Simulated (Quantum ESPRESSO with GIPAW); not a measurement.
# RbPO3: from the crystal structure to its NMR spectrum

Wanted: NMR shieldings for each site of RbPO3.

Calculated with Quantum ESPRESSO with GIPAW 8.0dev (patched build); DFT, PBEsol, plane-wave PAW (pslibrary 1.0.0 recipes), scalar-relativistic, GIPAW; a patched development version of the program.

**1. Set-up**

Symmetry: Pnma, No. 62, orthorhombic system. The conventional cell has a = 4.518 Å, b = 6.098 Å, c = 12.758 Å, α = 90.00°, β = 90.00°, γ = 90.00°. Nearest to Rb lie 8 O at 2.85 to 3.43 Å and 1 P at 3.45 Å. P has 4 O at 1.50 to 1.63 Å nearest. O has 1 P at 1.50 Å and 3 Rb at 2.85 to 3.01 Å nearest. Nearest to O lie 3 P at 1.62 to 2.99 Å and 2 Rb at 3.43 Å. Farther neighbours and most contacts between anions are not listed.

The cell is a computed entry of the Materials Project; it need not be the form that is stable at ambient conditions.

This structure had its atoms relaxed beforehand (DFT, PBEsol, plane-wave PAW (pslibrary 1.0.0 recipes), Quantum ESPRESSO with GIPAW), starting from the database entry, since shieldings follow bond lengths closely.

**2. Ground state**

First the ground state. The response equations take the occupied wavefunctions as exact, so conv_thr is set much tighter than for an energy. No empty states are asked for: the response is solved without them. The mesh has a spacing of 0.35 Å⁻¹ at most. The PAW files were made with ld1.x from the pslibrary 1.0.0 recipes, with GIPAW reconstruction switched on.

Input file scf.in:

```
&control
  calculation = 'scf'
  prefix = 'x'
  outdir = './tmp/'
  pseudo_dir = './'
/
&system
  ibrav = 0
  nat = 20
  ntyp = 3
  ecutwfc = 55
  ecutrho = 330
  nbnd = 64
/
&electrons
  conv_thr = 1.0d-10
  mixing_beta = 0.7
  electron_maxstep = 100
/
ATOMIC_SPECIES
  Rb 85.468 Rb.pbesol-spn-kjpaw_psl.1.0.0-gipaw.UPF
  P 30.974 P.pbesol-n-kjpaw_psl.1.0.0-gipaw.UPF
  O 15.999 O.pbesol-n-kjpaw_psl.1.0.0-gipaw.UPF
CELL_PARAMETERS angstrom
  4.51776972 0.00000000 0.00000000
  0.00000000 6.09760948 0.00000000
  0.00000000 0.00000000 12.75847234
ATOMIC_POSITIONS crystal
  Rb 0.27165707 0.25000000 0.09373734
  Rb 0.77165707 0.25000000 0.40626266
  Rb 0.72834293 0.75000000 0.90626266
  Rb 0.22834293 0.75000000 0.59373734
  P 0.82250862 0.75000000 0.17425430
  P 0.32250862 0.75000000 0.32574570
  P 0.17749138 0.25000000 0.82574570
  P 0.67749138 0.25000000 0.67425430
  O 0.73545022 0.46231660 0.61854679
  O 0.23545022 0.03768340 0.88145321
  O 0.26454978 0.96231660 0.38145321
  O 0.76454978 0.53768340 0.11854679
  O 0.23545022 0.46231660 0.88145321
  O 0.73545022 0.03768340 0.61854679
  O 0.76454978 0.96231660 0.11854679
  O 0.26454978 0.53768340 0.38145321
  O 0.16854022 0.75000000 0.21065665
  O 0.66854022 0.75000000 0.28934335
  O 0.83145978 0.25000000 0.78934335
  O 0.33145978 0.25000000 0.71065665
K_POINTS automatic
  4 3 2 1 1 1
```

On the command line:

```
mpirun -np 4 pw.x -nk 4 -in scf.in > scf.out
```

Log:

```text
using ibrav=0 with symmetry is DISCOURAGED, use correct ibrav instead

     bravais-lattice index     =            0
     lattice parameter (alat)  =       8.5373  a.u.
     unit-cell volume          =    2371.8050 (a.u.)^3
     number of atoms/cell      =           20
     number of atomic types    =            3
     number of electrons       =       128.00
     number of Kohn-Sham states=           64
     kinetic-energy cutoff     =      55.0000  Ry
     charge density cutoff     =     330.0000  Ry
     scf convergence threshold =      1.0E-10
     mixing beta               =       0.7000
     number of iterations used =            8  plain     mixing
     Exchange-correlation= SLA-PW-PSX-PSC
                           (   1   4  10   8   0   0   0)
[...]
Rb                9.00    85.46800     Rb( 1.00)
     P                 5.00    30.97400     P ( 1.00)
     O                 6.00    15.99900     O ( 1.00)

      8 Sym. Ops., with inversion, found ( 6 have fractional translation)
[...]
number of k points=     4
[...]
Dense  grid:   240293 G-vectors     FFT dimensions: (  50,  72, 144)

     Smooth grid:   130667 G-vectors     FFT dimensions: (  48,  60, 120)

     Check: negative core charge=   -0.000003

     Initial potential from superposition of free atoms

     starting charge     127.9110, renormalised to     128.0000
     Starting wfcs are   96 randomized atomic wfcs

     Self-consistent Calculation

     iteration #  1     ecut=    55.00 Ry     beta= 0.70
     Davidson diagonalization with overlap
     ethr =  1.00E-02,  avg # of iterations =  2.0

     total energy              =   -1652.77532840 Ry
     estimated scf accuracy    <       6.51226410 Ry

     iteration #  2     ecut=    55.00 Ry     beta= 0.70
     Davidson diagonalization with overlap
     ethr =  5.09E-03,  avg # of iterations =  9.2

     total energy              =   -1655.98561211 Ry
     estimated scf accuracy    <       8.94945577 Ry

     iteration #  3     ecut=    55.00 Ry     beta= 0.70
     Davidson diagonalization with overlap
     ethr =  5.09E-03,  avg # of iterations =  2.0

     total energy              =   -1655.45763605 Ry
     estimated scf accuracy    <       2.66161147 Ry

[...]
total energy              =   -1657.58245340 Ry
[...]
iteration # 34     ecut=    55.00 Ry     beta= 0.70
     Davidson diagonalization with overlap
     ethr =  6.27E-13,  avg # of iterations =  7.0

     total energy              =   -1657.58245340 Ry
     estimated scf accuracy    <          1.3E-09 Ry

     iteration # 35     ecut=    55.00 Ry     beta= 0.70
     Davidson diagonalization with overlap
     ethr =  6.27E-13,  avg # of iterations =  5.8

     End of self-consistent calculation
     [one-electron energies left out]

!    total energy              =   -1657.58245340 Ry
     total all-electron energy =    -28369.142007 Ry
     estimated scf accuracy    <          9.6E-11 Ry

     The total energy is the sum of the following terms:
     one-electron contribution =    -313.56727986 Ry
     hartree contribution      =     222.82614697 Ry
     xc contribution           =    -184.44391212 Ry
     ewald contribution        =    -395.29285594 Ry
     one-center paw contrib.   =    -987.10455245 Ry

     convergence has been achieved in  35 iterations
[...]
JOB DONE.
```

The job ended after 3.1 min (4 MPI ranks of Arm Neoverse V2, shared host; peak memory 1.8 GiB).

It converged in 35 cycles to an estimated accuracy of 1e-10 Ry, on 4 irreducible k-points.

**3. Magnetic response**

The job finds the current that a weak uniform field induces (applied as a long wave, q_gipaw) and the field that this current makes at each nucleus. On atoms with p or d valence electrons much of the paramagnetic part arises close to the nucleus, where the PAW partial waves rebuild the true states. pawproj makes the reconstruction use the PAW data sets' own projectors.

Input file nmr.in:

```
&inputgipaw
  job = 'nmr'
  prefix = 'x'
  tmp_dir = './tmp/'
  restart_mode = 'from_scratch'
  verbosity = 'low'
  q_gipaw = 0.01
  spline_ps = .true.
  conv_threshold = 1.0d-11
  use_nmr_macroscopic_shape = .false.
  pawproj(1) = .true.
  pawproj(2) = .true.
  pawproj(3) = .true.
/
```

On the command line:

```
mpirun -np 4 gipaw.x -in nmr.in > nmr.out
```

Log:

```text
[banner, memory and clock lines left out]
[a note of our patched build left out]

     Parallelizing q-star over 1 images

     IMPORTANT: XC functional enforced from input :
     Exchange-correlation= PBESOL
                           (   1   4  10   8   0   0   0)
     Any further DFT definition will be discarded
     Please, verify this is what you really want

     Check: negative core charge=   -0.000003
[...]
projs nearly linearly dependent: l=0  n1,n2= 1, 2  s=  0.99580793
[...]
alpha_pv=     47.2150 eV

     spline_ps is .false., expect some extrapolation errors

     q-space interpolation up to    66.00 Rydberg

     GIPAW job: nmr
     NMR macroscopic correction: no
[...]
Computing the magnetic susceptibility     isolve=0    ethr=  0.1000E-10
     Starting from scratch
     k-point #    1 of     4      pool #  1    cpu time:       2.1
[...]
End of magnetic susceptibility calculation

     f-sum rule (1st term):
          -127.9108          0.0000          0.0000
             0.0000       -127.8793          0.0000
             0.0000          0.0000       -127.9137

     f-sum rule (2nd term):
            -2.4069          0.0000          0.0000
             0.0000         -2.4386          0.0000
             0.0000          0.0000         -2.4095

     f-sum rule (should be  -130.3180):
          -130.3177          0.0000          0.0000
             0.0000       -130.3178          0.0000
             0.0000          0.0000       -130.3232

[... susceptibilities left out ...]
     Contributions to the NMR chemical shifts: -------------------------------

     Macroscopic shape contribution in ppm:                    0.00
             0.0000          0.0000          0.0000
             0.0000          0.0000          0.0000
             0.0000          0.0000          0.0000

     Core contribution in ppm:

     Atom  1  Rb  pos: (  0.271657  0.337424  0.264720)  core sigma:        3326.77
     Atom  2  Rb  pos: (  0.771657  0.337424  1.147312)  core sigma:        3326.77
     Atom  3  Rb  pos: (  0.728343  1.012271  2.559344)  core sigma:        3326.77
     Atom  4  Rb  pos: (  0.228343  1.012271  1.676752)  core sigma:        3326.77
     Atom  5  P   pos: (  0.822509  1.012271  0.492105)  core sigma:         907.87
     Atom  6  P   pos: (  0.322509  1.012271  0.919927)  core sigma:         907.87
     Atom  7  P   pos: (  0.177491  0.337424  2.331959)  core sigma:         907.87
     Atom  8  P   pos: (  0.677491  0.337424  1.904138)  core sigma:         907.87
     Atom  9  O   pos: (  0.735450  0.623986  1.746816)  core sigma:         270.50
     Atom 10  O   pos: (  0.235450  0.050861  2.489281)  core sigma:         270.50
     Atom 11  O   pos: (  0.264550  1.298834  1.077248)  core sigma:         270.50
     Atom 12  O   pos: (  0.764550  0.725708  0.334784)  core sigma:         270.50
     Atom 13  O   pos: (  0.235450  0.623986  2.489281)  core sigma:         270.50
     Atom 14  O   pos: (  0.735450  0.050861  1.746816)  core sigma:         270.50
     Atom 15  O   pos: (  0.764550  1.298834  0.334784)  core sigma:         270.50
     Atom 16  O   pos: (  0.264550  0.725708  1.077248)  core sigma:         270.50
     Atom 17  O   pos: (  0.168540  1.012271  0.594908)  core sigma:         270.50
     Atom 18  O   pos: (  0.668540  1.012271  0.817124)  core sigma:         270.50
     Atom 19  O   pos: (  0.831460  0.337424  2.229156)  core sigma:         270.50
     Atom 20  O   pos: (  0.331460  0.337424  2.006940)  core sigma:         270.50

     Bare contribution in ppm:

     Atom  1  Rb  pos: (  0.271657  0.337424  0.264720)  bare sigma:         110.33
[...]
Atom  2  Rb  pos: (  0.771657  0.337424  1.147312)  bare sigma:         110.33
[...]
Atom  3  Rb  pos: (  0.728343  1.012271  2.559344)  bare sigma:         110.33
[...]
Atom  4  Rb  pos: (  0.228343  1.012271  1.676752)  bare sigma:         110.33
[...]
Atom  5  P   pos: (  0.822509  1.012271  0.492105)  bare sigma:         -39.59
[...]
Atom  6  P   pos: (  0.322509  1.012271  0.919927)  bare sigma:         -39.59
[...]
Atom  7  P   pos: (  0.177491  0.337424  2.331959)  bare sigma:         -39.59
[...]
Atom  8  P   pos: (  0.677491  0.337424  1.904138)  bare sigma:         -39.59
[...]
Atom  9  O   pos: (  0.735450  0.623986  1.746816)  bare sigma:          34.44
[...]
Atom 10  O   pos: (  0.235450  0.050861  2.489281)  bare sigma:          34.44
[...]
Atom 11  O   pos: (  0.264550  1.298834  1.077248)  bare sigma:          34.44
[...]
Atom 12  O   pos: (  0.764550  0.725708  0.334784)  bare sigma:          34.44
[...]
Atom 13  O   pos: (  0.235450  0.623986  2.489281)  bare sigma:          34.44
[...]
Atom 14  O   pos: (  0.735450  0.050861  1.746816)  bare sigma:          34.44
[...]
Atom 15  O   pos: (  0.764550  1.298834  0.334784)  bare sigma:          34.44
[...]
Atom 13  O   pos: (  0.235450  0.623986  2.489281)  para_oo sigma:          -4.24
[...]
Atom 14  O   pos: (  0.735450  0.050861  1.746816)  para_oo sigma:          -4.24
[...]
Atom 15  O   pos: (  0.764550  1.298834  0.334784)  para_oo sigma:          -4.24
[...]
Atom 16  O   pos: (  0.264550  0.725708  1.077248)  para_oo sigma:          -4.24
[...]
Atom 17  O   pos: (  0.168540  1.012271  0.594908)  para_oo sigma:          -3.33
[...]
Atom 18  O   pos: (  0.668540  1.012271  0.817124)  para_oo sigma:          -3.33
[...]
Atom 19  O   pos: (  0.831460  0.337424  2.229156)  para_oo sigma:          -3.33
[...]
Atom 20  O   pos: (  0.331460  0.337424  2.006940)  para_oo sigma:          -3.33
[...]
Paramagnetic US L_R Q_R contribution in ppm:

     Atom  1  Rb  pos: (  0.271657  0.337424  0.264720)  para_lq sigma:         725.86
[...]
Atom  2  Rb  pos: (  0.771657  0.337424  1.147312)  para_lq sigma:         725.86
[...]
Atom  3  Rb  pos: (  0.728343  1.012271  2.559344)  para_lq sigma:         725.86
[...]
Atom  4  Rb  pos: (  0.228343  1.012271  1.676752)  para_lq sigma:         725.86
[...]
Atom  5  P   pos: (  0.822509  1.012271  0.492105)  para_lq sigma:          26.06
[...]
Atom  6  P   pos: (  0.322509  1.012271  0.919927)  para_lq sigma:          26.06
[...]
Atom  7  P   pos: (  0.177491  0.337424  2.331959)  para_lq sigma:          26.06
[...]
Atom  8  P   pos: (  0.677491  0.337424  1.904138)  para_lq sigma:          26.06
[...]
Atom  9  O   pos: (  0.735450  0.623986  1.746816)  para_lq sigma:        -208.79
[...]
Atom 10  O   pos: (  0.235450  0.050861  2.489281)  para_lq sigma:        -208.79
[...]
Atom 11  O   pos: (  0.264550  1.298834  1.077248)  para_lq sigma:        -208.79
[...]
Atom 12  O   pos: (  0.764550  0.725708  0.334784)  para_lq sigma:        -208.79
[...]
Atom 13  O   pos: (  0.235450  0.623986  2.489281)  para_lq sigma:        -208.79
[...]
Atom 14  O   pos: (  0.735450  0.050861  1.746816)  para_lq sigma:        -208.79
[...]
Atom 15  O   pos: (  0.764550  1.298834  0.334784)  para_lq sigma:        -208.79
[...]
Atom 16  O   pos: (  0.264550  0.725708  1.077248)  para_lq sigma:        -208.79
[...]
Atom 17  O   pos: (  0.168540  1.012271  0.594908)  para_lq sigma:        -207.81
[...]
Atom 18  O   pos: (  0.668540  1.012271  0.817124)  para_lq sigma:        -207.81
[...]
Atom 19  O   pos: (  0.831460  0.337424  2.229156)  para_lq sigma:        -207.81
[...]
Atom 20  O   pos: (  0.331460  0.337424  2.006940)  para_lq sigma:        -207.81
[...]
Total NMR chemical shifts in ppm: ---------------------------------------
     (adopting the Simpson convention for anisotropy and asymmetry)-----------

     Atom  1  Rb  pos: (  0.271657  0.337424  0.264720)  Total sigma:        3136.24
          3172.0777          0.0000          4.0288
             0.0000       3123.3776         -0.0000
             2.3880         -0.0000       3113.2628

     Rb      1    anisotropy:     54.02    eta:    0.2857
[...]
Atom  2  Rb  pos: (  0.771657  0.337424  1.147312)  Total sigma:        3136.24
[... its tensor is left out ...]
     Atom  3  Rb  pos: (  0.728343  1.012271  2.559344)  Total sigma:        3136.24
[... its tensor is left out ...]
     Atom  4  Rb  pos: (  0.228343  1.012271  1.676752)  Total sigma:        3136.24
[... its tensor is left out ...]
     Atom  5  P   pos: (  0.822509  1.012271  0.492105)  Total sigma:         295.85
           185.9106          0.0000          3.4271
             0.0000        478.9582          0.0000
            33.2539          0.0000        222.6764

     P       5    anisotropy:    274.66    eta:    0.2836
[...]
Atom  6  P   pos: (  0.322509  1.012271  0.919927)  Total sigma:         295.85
[... its tensor is left out ...]
     Atom  7  P   pos: (  0.177491  0.337424  2.331959)  Total sigma:         295.85
[... its tensor is left out ...]
     Atom  8  P   pos: (  0.677491  0.337424  1.904138)  Total sigma:         295.85
[... its tensor is left out ...]
     Atom  9  O   pos: (  0.735450  0.623986  1.746816)  Total sigma:         122.46
           109.5902         10.5324         -1.2593
            15.3036        161.1938        -23.9789
            -1.0486        -15.9120         96.5969

     O       9    anisotropy:     70.66    eta:    0.3532
[...]
Atom 10  O   pos: (  0.235450  0.050861  2.489281)  Total sigma:         122.46
[... its tensor is left out ...]
     Atom 11  O   pos: (  0.264550  1.298834  1.077248)  Total sigma:         122.46
[... its tensor is left out ...]
     Atom 12  O   pos: (  0.764550  0.725708  0.334784)  Total sigma:         122.46
[... its tensor is left out ...]
     Atom 13  O   pos: (  0.235450  0.623986  2.489281)  Total sigma:         122.46
[... its tensor is left out ...]
     Atom 14  O   pos: (  0.735450  0.050861  1.746816)  Total sigma:         122.46
[... its tensor is left out ...]
     Atom 15  O   pos: (  0.764550  1.298834  0.334784)  Total sigma:         122.46
[... its tensor is left out ...]
     Atom 16  O   pos: (  0.264550  0.725708  1.077248)  Total sigma:         122.46
[... its tensor is left out ...]
     Atom 17  O   pos: (  0.168540  1.012271  0.594908)  Total sigma:         110.17
           133.8195          0.0000         50.4466
            -0.0000         65.2539         -0.0000
            49.4198          0.0000        131.4272

     O      17    anisotropy:    108.61    eta:    0.2406
[...]
Atom 18  O   pos: (  0.668540  1.012271  0.817124)  Total sigma:         110.17
[... its tensor is left out ...]
     Atom 19  O   pos: (  0.831460  0.337424  2.229156)  Total sigma:         110.17
[... its tensor is left out ...]
     Atom 20  O   pos: (  0.331460  0.337424  2.006940)  Total sigma:         110.17
[... its tensor is left out ...]
```

Elapsed: 17 min, on 4 MPI ranks; peak memory 1.2 GiB.

The f-sum rule is met to 0.0052 of 130.3 (0.004 %). Converged shieldings require that this miss be small, but a small miss does not prove them.

From the symmetric part of each tensor, with principal values σ11 ≤ σ22 ≤ σ33: σ_iso is their mean, the span is σ33 − σ11 and the skew 3(σ_iso − σ22)/span. (gipaw.x prints an anisotropy in another convention.)

```tsv
site	atom no.	atoms in cell	σ_iso (ppm)	span (ppm)	skew
Rb	1	4	3136	59	0.65
P	5	4	295.8	300.6	0.65
O(1)	9	8	122.5	79.0	0.58
O(2)	17	4	110.2	117.3	0.70
```

The macroscopic shape term is switched off. For a spherical sample the valence susceptibility of this run would add about 8 ppm to every site, a rough estimate, since the susceptibility converges slowly and lacks part of the PAW terms. Differences within the crystal don't depend on it, but shieldings of different compounds can't be compared to better than a few ppm without it.

In this run the largest span is that of P (site symmetry m), with principal values 178.3, 230.3 and 479.0 ppm.

How the isotropic values are made up (ppm). The core part is that of the free atom's core; bare is the current of the smooth valence states; the last two are what the PAW spheres add to the diamagnetic and the paramagnetic current:

```tsv
site	core	bare	reconstruction, dia	reconstruction, para
Rb	3326.8	110.3	-16.0	-284.9
P	907.9	-39.6	-2.1	-570.4
O(1)	270.5	34.4	17.5	-200.0
O(2)	270.5	29.2	18.1	-207.7
```

17O and 87Rb also have a quadrupolar coupling here. It is not given: on PAW files the efg job of this gipaw.x leaves out the augmentation charge of neighbouring atoms and can miss by tens of per cent.

**4. From shieldings to shifts**

A shielding is counted from the bare nucleus and a shift from a reference compound, with the opposite sign. A fitted line does better than one reference, as its slope takes up part of the functional's error.

Shifts follow from reference lines fitted to measured solids with this functional and these files. 31P: δ = (270.1 − σ) / 1.143, zero at H3PO4 85%, fitted to 5 measured values, from AlPO4, BPO4, CsH2PO4, Li3PO4 and NH4H2PO4, with a scatter of 0.84 ppm r.m.s., on σ without the shape term. Kinds of site that fitted badly were split off after the misses were seen, so the scatter is that of the points kept.

Covalently bonded atoms count as neighbours within 1.18 times the sum of their radii. Otherwise a cation's neighbours lie within 1.2 times its shortest bond (1.3 for large cations, each anion's radius taken off where they differ), and an anion's are the cations that count it.

```tsv
site	atom no.	atoms in cell	surroundings	bonds (Å)	δ_iso (ppm)
Rb	1	4	RbO8	2.85 to 3.43	-
P	5	4	PO4, Q2	1.50 to 1.63	-22.5
O(1)	9	8	non-bridging on P; 4 neighbours	1.50 to 3.01	-
O(2)	17	4	bridging P-O-P, 132°; 4 neighbours	1.62 to 3.43	-
```

By surroundings the O shieldings are bridging P-O-P: 110.2; non-bridging on P: 122.5 ppm.

Simulated spectrum: 31P MAS at 30 kHz, 11.7 T (201.8 MHz), lines broadened by 1.2 ppm; rigid lattice, with dipolar and J couplings left out. Its lines over 1.5 % of the strongest:

```tsv
δ (ppm)	area
126.1	0.10
-22.5	1.00
-171.2	0.07
-319.8	0.02
```

Spinning sidebands lie 148.6 ppm apart.

**5. What came out**

| Item | Value |
| --- | --- |
| 31P shift | -22.5 ppm |
| 17O shielding without shape term | 110.2, 122.5 ppm |
| 87Rb shielding without shape term | 3136 ppm |

31P has one site (PO4, Q2), with isotropic shift -22.5 ppm. No sound run at another cutoff or mesh is at hand, so convergence rests on the f-sum rule and on experience with these files. The scalar-relativistic files are used with non-relativistic response operators, which weighs most on the heavy atoms' own shieldings. This build of gipaw.x prints that it is not audited and that its numbers are no references by themselves. It also reports spline_ps as false although the input sets it; why was not traced.

[Banner, clock, file and message-heading lines were taken out of the pw.x and gipaw.x logs.]

[Logs are printed without paths, hosts, clocks, repeated set-up lines and the standing remarks that a program may print on its own settings, such as how far it seeks lower states.]

[Hosts, paths, dates, database ids (printed as entryN), source tags and the programs' standing remarks are cut or masked in the printed files.]

[Where no reference line passes its bar on scatter, no shift is given, so a measured shift of this compound may stand uncompared.]
